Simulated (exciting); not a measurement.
# Core excitons at the Sn L₃ edge of SnS

How far do the exchange and direct terms reshape the Sn L₃ edge of SnS?

Method: X-ray absorption, core-level Bethe-Salpeter equation, exchange and statically screened direct term, Tamm-Dancoff, all-electron LAPW+lo LDA, in exciting sodium.

## 1. The starting structure

It takes space group Fm-3m (No. 225, cubic). The conventional cell has a = 5.800 Å, b = 5.800 Å, c = 5.800 Å, α = 90.00°, β = 90.00°, γ = 90.00°. Sn has 6 S at 2.90 Å nearest. Nearest to S lie 6 Sn at 2.90 Å. Farther neighbours and most contacts between anions are not listed.

Structure file:

```xyz
2
Lattice="0.0000 2.9000 2.9000 2.9000 0.0000 2.9000 2.9000 2.9000 0.0000" Properties=species:S:1:pos:R:3 pbc="T T T"
Sn    2.9000    2.9000    2.9000
S     0.0000    0.0000    0.0000
```

Differences between curves are given as r.m.s. difference over r.m.s. height.

## 2. Ground state

The species files are the program's own, with muffin-tin radii set in the input.

Contents of input.xml:

```
<input>
  <title>SnS</title>
  <structure speciespath="." autormt="false" epslat="1.0e-5">
    <crystal>
      <basevect>0.0000000000 5.4802057604 5.4802057604</basevect>
      <basevect>5.4802057604 0.0000000000 5.4802057604</basevect>
      <basevect>5.4802057604 5.4802057604 0.0000000000</basevect>
    </crystal>
    <species speciesfile="Sn.xml" rmt="2.300">
      <atom coord="0.5000000000 0.5000000000 0.5000000000"/>
    </species>
    <species speciesfile="S.xml" rmt="2.300">
      <atom coord="0.0000000000 0.0000000000 0.0000000000"/>
    </species>
  </structure>
  <groundstate do="fromscratch" xctype="LDA_PW" ngridk="4 4 4" rgkmax="7" gmaxvr="14" nempty="8" swidth="0.001" maxscl="100" epsengy="1e-5"/>
</input>
```

Run with:

```bash
> OMP_NUM_THREADS=1 mpirun -n 2 exciting
```

Output:

```text
EXCITING SODIUM started
********************************************************************************
* Ground-state run starting from atomic densities                              *
********************************************************************************
+ Starting initialization                                                      +
 Lattice vectors (cartesian) :
      0.0000000000      5.4802057604      5.4802057604
      5.4802057604      0.0000000000      5.4802057604
      5.4802057604      5.4802057604      0.0000000000
 Reciprocal lattice vectors (cartesian) :
     -0.5732618064      0.5732618064      0.5732618064
      0.5732618064     -0.5732618064      0.5732618064
      0.5732618064      0.5732618064     -0.5732618064
 Unit cell volume                           :     329.1702597948
 Brillouin zone volume                      :       0.7535620429
 Species :    1 (Sn)
     parameters loaded from                 :    Sn.xml
     name                                   :    tin
     nuclear charge                         :     -50.00000000
     electronic charge                      :      50.00000000
     atomic mass                            :  216395.09200000
     muffin-tin radius                      :       2.30000000
     # of radial points in muffin-tin       :     400
     atomic positions (lattice) :
       1 :   0.00000000  0.00000000  0.00000000
 Species :    2 (S)
     parameters loaded from                 :    S.xml
     name                                   :    sulphur
     nuclear charge                         :     -16.00000000
     electronic charge                      :      16.00000000
     atomic mass                            :   58452.74216000
     muffin-tin radius                      :       2.30000000
     # of radial points in muffin-tin       :     300
     atomic positions (lattice) :
       1 :   0.50000000  0.50000000  0.50000000
 Total number of atoms per unit cell        :       2
 Spin treatment                             :    spin-unpolarised
 Number of Bravais lattice symmetries       :      48
 Number of crystal symmetries               :      48
 k-point grid                               :       4    4    4
 Total number of k-points                   :       8
 k-point set is reduced with crystal symmetries
 R^MT_min * |G+k|_max (rgkmax)              :       7.00000000
 Species with R^MT_min                      :       1 (Sn)
 Maximum |G+k| for APW functions            :       3.04347826
 Maximum |G| for potential and density      :      14.00000000
 G-vector grid sizes                        :      36    36    36
 Total number of G-vectors                  :   15353
 Maximum angular momentum used for
     APW functions                          :       8
     computing H and O matrix elements      :       8
     potential and density                  :       8
     inner part of muffin-tin               :       2
 Total nuclear charge                       :     -66.00000000
 Total electronic charge                    :      66.00000000
 Total core charge                          :      40.00000000
 Total valence charge                       :      26.00000000
 Number of empty states                     :       8
 Total number of valence states             :      22
 Maximum Hamiltonian size                   :     190
 Maximum number of plane-waves              :     169
 Total number of local-orbitals             :      21
 Exchange-correlation type                  :       3
     Perdew-Wang, Phys. Rev. B 45, 13244 (1992)
 Smearing scheme                            :    Gaussian
 Smearing width                             :       0.00100000
 Using multisecant Broyden potential mixing
+ Ending initialization                                                        +
********************************************************************************
* Groundstate module started                                                   *
********************************************************************************
 Output level for this task is set to normal
+ Self-consistent loop started                                                 +
 Density and potential initialised from atomic data
+ SCF iteration number :    1                                                  +
 Total energy                               :     -6568.50307088
 _______________________________________________________________
 Fermi energy                               :         0.20547183
 Kinetic energy                             :      6899.85192892
 Coulomb energy                             :    -13283.98043107
 Exchange energy                            :      -178.33893707
 Correlation energy                         :        -6.03563166
 DOS at Fermi energy (states/Ha/cell)       :         0.00000000
 Electron charges :
     core                                   :        40.00000000
     core leakage                           :         0.00044288
     valence                                :        26.00000000
     interstitial                           :         3.86068411
     charge in muffin-tin spheres :
                  atom     1    Sn          :        47.17358493
                  atom     2     S          :        14.96573096
     total charge in muffin-tins            :        62.13931589
     total charge                           :        66.00000000
 Estimated fundamental gap                  :         0.01368642
        valence-band maximum at    3      0.5000  0.0000  0.0000
     conduction-band minimum at    3      0.5000  0.0000  0.0000
[... further iterations ...]
| Convergence targets achieved. Performing final SCF iteration                 +
 Total energy                               :     -6571.79710339
 _______________________________________________________________
 Fermi energy                               :         0.20071490
 Kinetic energy                             :      6897.01762454
 Coulomb energy                             :    -13284.47183167
 Exchange energy                            :      -178.30971425
 Correlation energy                         :        -6.03318200
 DOS at Fermi energy (states/Ha/cell)       :         0.00000000
 Electron charges :
     core                                   :        40.00000000
     core leakage                           :         0.00043856
     valence                                :        26.00000000
     interstitial                           :         4.01895789
     charge in muffin-tin spheres :
                  atom     1    Sn          :        47.28739708
                  atom     2     S          :        14.69364503
     total charge in muffin-tins            :        61.98104211
     total charge                           :        66.00000000
 Estimated fundamental gap                  :         0.02360219
        valence-band maximum at    3      0.5000  0.0000  0.0000
     conduction-band minimum at    3      0.5000  0.0000  0.0000
+ Self-consistent loop stopped                                                 +
 STATE.OUT is written
********************************************************************************
* Groundstate module stopped                                                   *
********************************************************************************
 Total time spent (seconds)                 :        26.02
- CAUTION! Warnings have been written in file WARNING.OUT !                    -
| EXCITING SODIUM stopped                                                      =
```

Run time: 28 s. Hardware: 2 MPI ranks of Intel Xeon at 2.50GHz (Skylake/Cascade Lake), shared host.

The warnings file holds hints only, no warning.

The mesh shows a gap of 0.64 eV. Core levels (Dirac, from the valence top):

| atom | level | energy (eV) |
| --- | --- | --- |
| Sn | 2s1/2 | -4367.6 |
| Sn | 2p1/2 | -4081.7 |
| Sn | 2p3/2 | -3851.3 |
| Sn | 3s1/2 | -838.8 |
| Sn | 3p1/2 | -722.4 |
| Sn | 3p3/2 | -680.4 |
| Sn | 3d3/2 | -474.0 |
| Sn | 3d5/2 | -465.3 |
| Sn | 4s1/2 | -129.1 |

## 3. A richer basis for the empty states

Each species file gets more local orbitals, built from u and its energy derivative at 0.15 Ha and u at 0.9 Ha.

input.xml is that of step 2.

Contents of SPECIES.xml, added lines:

```
<lo l="L">  <!-- L = 0, 1, 2 -->
  <wf matchingOrder="0" trialEnergy="0.1500" searchE="false"/>
  <wf matchingOrder="1" trialEnergy="0.1500" searchE="false"/>
  <wf matchingOrder="0" trialEnergy="0.9000" searchE="false"/>
</lo>
```

Run with:

```bash
> OMP_NUM_THREADS=1 mpirun -n 2 exciting
```

Output:

```text
EXCITING SODIUM started
********************************************************************************
* Ground-state run starting from atomic densities                              *
********************************************************************************
+ Starting initialization                                                      +
[... lattice and species ...]
 Spin treatment                             :    spin-unpolarised
 Number of Bravais lattice symmetries       :      48
[...]
+ Self-consistent loop stopped                                                 +
 STATE.OUT is written
********************************************************************************
* Groundstate module stopped                                                   *
********************************************************************************
 Total time spent (seconds)                 :        23.95
- CAUTION! Warnings have been written in file WARNING.OUT !                    -
| EXCITING SODIUM stopped                                                      =
[key lines of the parts left out:]
Total energy                               :     -6571.79736165
Fermi energy                               :         0.20096298
```

Elapsed: 26 s, on 2 MPI ranks.

Against the first ground state the total energy moves by -4 meV an atom and the gap by 0.01 eV.

(Continued in part 2 of 2.)

[Banner, clock and machine lines of the logs are left out without a mark of their own.]

[Logs are printed without paths, hosts, clocks, repeated set-up lines and the standing remarks that a program may print on its own settings, such as how far it seeks lower states.]

[Hosts, paths, dates, database ids (printed as entryN), source tags and the programs' standing remarks are cut or masked in the printed files.]
